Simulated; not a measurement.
## Preparing GaBO3 (R-3c) as a host crystal

Before any defect goes in: GaBO3 (R-3c) at rest, and how it screens a charge.

Main program and level: unnamed code; plane-wave PAW DFT, PBEsol; relaxation of the host's cell and atoms, in the first sound run; inputs show where later runs differ.

Report form: the programs' logs are mostly left out.

### 1. The structure

The structure is trigonal, space group R-3c (No. 167). The conventional cell has a = 4.576 Å, b = 4.576 Å, c = 14.214 Å, α = 90.00°, β = 90.00°, γ = 120.00°. Ga has 6 O at 1.99 Å nearest. Nearest to B lie 3 O at 1.38 Å. O has 1 B at 1.38 Å and 2 Ga at 1.99 Å nearest. Farther neighbours and most contacts between anions are not listed.

### 2. Host cell relaxation

Lattice and positions are set free, within the symmetry that the program keeps.

The input, cell/input.yaml:

```yaml
crystal:
  lattice:
    - [2.2881822, 1.3210826, 4.7379337]
    - [-2.2881822, 1.3210826, 4.7379337]
    - [0.0, -2.6421652, 4.7379337]
  atoms:
    - { symbol: Ga, position: [0.5, 0.5, 0.5] }
    - { symbol: Ga, position: [1.0, 0.0, 1.0] }
    - { symbol: B, position: [0.25, 0.25, 0.25] }
    - { symbol: B, position: [0.75, 0.75, 0.75] }
    - { symbol: O, position: [0.94889205, 0.55110795, 0.25] }
    - { symbol: O, position: [0.25, 0.94889205, 0.55110795] }
    - { symbol: O, position: [0.55110795, 0.25, 0.94889205] }
    - { symbol: O, position: [0.75, 0.05110795, 0.44889205] }
    - { symbol: O, position: [0.44889205, 0.75, 0.05110795] }
    - { symbol: O, position: [0.05110795, 0.44889205, 0.75] }
basis:
  ecutwfc: 420
  xc_grid: 2
hamiltonian:
  xc: pbesol
kpoints:
  mp_grid: { grid: [7, 7, 7] }
scf:
  occupations: { method: fixed }
  max_iter: 100
relax:
  f_tol: 0.005
  max_steps: 60
  cell: {}
output:
  forces: true
  stress: true
checkpoint:
  write: "../cell.run"
  compress: false
  write_wavefunctions: false
  write_every: 100000
```

Launch:

```bash
$ dft run input.yaml --threads 4 --pin off --max-ram 14131MiB --backend cpu --events-out ev --progress --plain --runs-dir out
```

The job ended after 9.4 s (4 threads of Arm Neoverse V1, shared host; peak memory 0.51 GiB).

Relaxation path:

```
step  energy less that of the first step (eV)  largest force component (eV/Å)  pressure (GPa)  volume (Å³)
   1                                   0.0000                          0.0858            0.66        85.93
   2                                  -0.0014                          0.0390            0.26        85.93
   3                                  -0.0011                          0.0117            0.07        86.00
   4                                  -0.0010                          0.0004            0.00        86.02
  5*                                  -0.0013                          0.0006            0.01        86.02
```

Relaxation steps marked * repeat the geometry before them on a plane-wave basis chosen anew for their cell, so energy and pressure can jump there.

Forces are held to the 12 operations that the run works with; a distortion that breaks them can't arise in this run.

```
conventional cell, symmetrised  before   after  change
                         a (Å)   4.576   4.585  +0.2 %
                         b (Å)   4.576   4.585  +0.2 %
                         c (Å)  14.214  14.175  -0.3 %
              volume (Å³/atom)    8.59    8.60  +0.1 %
```

This step gave:

* pressure: 0.006439 GPa

### 3. Dielectric tensors of the host

The response to a uniform electric field gives the electronic dielectric tensor.

This step: plane-wave PAW DFPT, PBEsol; dielectric tensors, Born charges and zone-centre modes of the host.

The input, eps/input.yaml:

```yaml
crystal:
  lattice:
    - [2.292452307, 1.3235479565, 4.7249226662]
    - [-2.292452307, 1.3235479565, 4.7249226662]
    - [0.0, -2.6470959131, 4.7249226662]
  atoms:
    - { symbol: Ga, position: [0.5, 0.5, 0.5] }
    - { symbol: Ga, position: [1.0, 0.0, 1.0] }
    - { symbol: B, position: [0.25, 0.25, 0.25] }
    - { symbol: B, position: [0.75, 0.75, 0.75] }
    - { symbol: O, position: [0.948923072, 0.551076928, 0.25] }
    - { symbol: O, position: [0.25, 0.948923072, 0.551076928] }
    - { symbol: O, position: [0.551076928, 0.25, 0.948923072] }
    - { symbol: O, position: [0.75, 0.051076928, 0.448923072] }
    - { symbol: O, position: [0.448923072, 0.75, 0.051076928] }
    - { symbol: O, position: [0.051076928, 0.448923072, 0.75] }
basis:
  ecutwfc: 420
hamiltonian:
  xc: pbesol
kpoints:
  mp_grid: { grid: [6, 6, 6] }
scf:
  occupations: { method: fixed }
  max_iter: 100
phonons:
  method: dfpt
  dielectric: true
  rigid_motions: translations
```

It took 3.2 min on 4 threads; peak memory 2 GiB; 12 min of CPU time.

Electronic dielectric tensor:

```
3.90 0.00 0.00
0.00 3.90 0.00
0.00 0.00 3.48
```

Static dielectric tensor:

```
10.39  0.00  0.00
 0.00 10.39  0.00
 0.00  0.00 11.08
```

The principal values of the electronic dielectric tensor are 3.48, 3.90 and 3.90. The principal values of the static dielectric tensor are 10.39, 10.39 and 11.08.

### 4. Primitive cell on a dense mesh

A dense mesh gives the host's converged energy, against which the supercell's sampling is tested.

This step: plane-wave PAW DFT, PBEsol; single point of the host's primitive cell on a dense mesh.

dense/input.yaml, as its differences from eps/input.yaml of step 3:

```diff
@@ -18,2 +18,3 @@
   ecutwfc: 420
+  xc_grid: 2
 hamiltonian:
@@ -21,9 +22,5 @@
 kpoints:
-  mp_grid: { grid: [6, 6, 6] }
+  mp_grid: { grid: [7, 7, 7] }
 scf:
-  occupations: { method: fixed }
-  max_iter: 100
-phonons:
-  method: dfpt
-  dielectric: true
-  rigid_motions: translations
+  occupations: { method: fermi_dirac, width: 0.01 }
+  max_iter: 80
```

Run time: 2.7 s. Hardware: 4 threads; peak memory 0.48 GiB; 9.9 s of CPU time.

### 5. Self-consistent run

This step: plane-wave PAW DFT, PBEsol; single point of the defect-free supercell, a test of its k-points.

System of this step: GaBO3 (R-3c). The cell holds 80 atoms: 16 Ga, 16 B and 48 O. Cell: a = 10.832 Å, b = 10.832 Å, c = 10.832 Å, α = 50.1°, β = 50.1°, γ = 50.1°.

The input, pristine.sampling/input.yaml:

```yaml
crystal:
  lattice:
    - [4.584904614, 2.6470959131, 9.4498453324]
    - [-4.584904614, 2.6470959131, 9.4498453324]
    - [0.0, -5.2941918261, 9.4498453324]
  atoms:
    - { symbol: Ga, position: [0.25, 0.25, 0.25] }
    - { symbol: Ga, position: [0.0, 0.0, 0.0] }
    - { symbol: B, position: [0.125, 0.125, 0.125] }
    - { symbol: B, position: [0.375, 0.375, 0.375] }
    - { symbol: O, position: [0.474461536, 0.275538464, 0.125] }
    - { symbol: O, position: [0.125, 0.474461536, 0.275538464] }
    - { symbol: O, position: [0.275538464, 0.125, 0.474461536] }
    - { symbol: O, position: [0.375, 0.025538464, 0.224461536] }
[... 68 atom lines left out ...]
    - { symbol: O, position: [0.775538464, 0.625, 0.974461536] }
    - { symbol: O, position: [0.875, 0.525538464, 0.724461536] }
    - { symbol: O, position: [0.724461536, 0.875, 0.525538464] }
    - { symbol: O, position: [0.525538464, 0.724461536, 0.875] }
basis:
  ecutwfc: 420
  xc_grid: 2
hamiltonian:
  xc: pbesol
kpoints:
  mp_grid: { grid: [1, 1, 1], shift: [0.25, 0.25, 0.25] }
scf:
  occupations: { method: fermi_dirac, width: 0.01 }
  max_iter: 80
```

Wall time 5.8 s (4 threads); peak memory 1.6 GiB; 21 s of CPU time.

Numbers from this step:

```
energy over dense mesh : 0.01074 eV/atom
```

### 6. Defect free supercell relaxed from its symmetric sites

This cell, the one that will hold the defects, is built from the relaxed host. Its coarser k-points can move the atoms a little, so it is relaxed from the symmetric sites, as the reference for the test of stability.

This step: plane-wave PAW DFT, PBEsol; relaxation of the defect-free supercell from its symmetric sites.

pristine.symmetric/input.yaml, as its differences from pristine.sampling/input.yaml of step 5:

```diff
@@ -96 +96,12 @@
   max_iter: 80
+output:
+  forces: true
+relax:
+  f_tol: 0.01
+  max_steps: 60
+  escape_saddle: false
+checkpoint:
+  write: "../pristine.symmetric.run"
+  compress: false
+  write_wavefunctions: false
+  write_every: 100000
```

Run time: 17 s. Hardware: 4 threads; peak memory 1.6 GiB; 64 s of CPU time.

Hardly anything moved in the relaxation; the energy changed by under 0.2 meV an atom.

### 7. Defect free supercell relaxed from displaced atoms

This step: plane-wave PAW DFT, PBEsol; relaxation of the defect-free supercell from random displacements, a test of the host's stability.

pristine.rattled/input.yaml, as its differences from pristine.symmetric/input.yaml of step 6:

```diff
@@ -100,6 +100,6 @@
   f_tol: 0.01
-  max_steps: 60
-  escape_saddle: false
+  max_steps: 120
+  random_displacement: { amplitude: 0.08, seed: 6916 }
 checkpoint:
-  write: "../pristine.symmetric.run"
+  write: "../pristine.rattled.run"
   compress: false
```

It took 59 s on 4 threads; peak memory 1.6 GiB.

Relaxation path:

```
step  energy less that of the first step (eV)  largest force component (eV/Å)
   1                                   0.0000                          5.7279
   2                                  -4.0122                          3.2528
   3                                  -5.9071                          0.0644
   4                                  -5.9110                          0.0019
   5                                  -5.9110                          0.0019
```

The relaxation ends 74 meV an atom lower than the displaced start, with a largest force component of 0.0019 eV/Å.

### 8. What came out

* primitive cell vectors, lengths: 5.416, 5.416, 5.416 Å
* electronic dielectric constant: principal values (3.48, 3.90, 3.90)
* static dielectric constant: principal values (10.39, 10.39, 11.08)
* gap on the k-mesh of the response run (PBEsol): 4.16 eV
* supercell relaxed in its symmetry less the displaced and relaxed one: 0.000 eV
* energy an atom at one point at (¼, ¼, ¼) less that on the dense mesh: 0.011 eV

Step 7: The energy fell by 5.911 eV from the randomly displaced start; the atoms end within 0.005 Å of the sites as typed, once the mean shift is taken out. The displaced cell ends within 0.01 eV of the symmetric one relaxed in its symmetry, so no lower structure shows in this supercell. The k-mesh can miss the band edges, so this gap is an upper bound at this level. All at zero temperature.

[Logs are printed without paths, hosts, clocks, repeated set-up lines and the standing remarks that a program may print on its own settings, such as how far it seeks lower states.]

[Hosts, paths, dates, database ids (printed as entryN), source tags and the programs' standing remarks are cut or masked in the printed files.]

[Runs of the host that timed out are not shown.]

[For some hosts the program warned that the k-mesh of the response run may be too coarse for force constants and the static dielectric constant; such warnings are not always shown.]
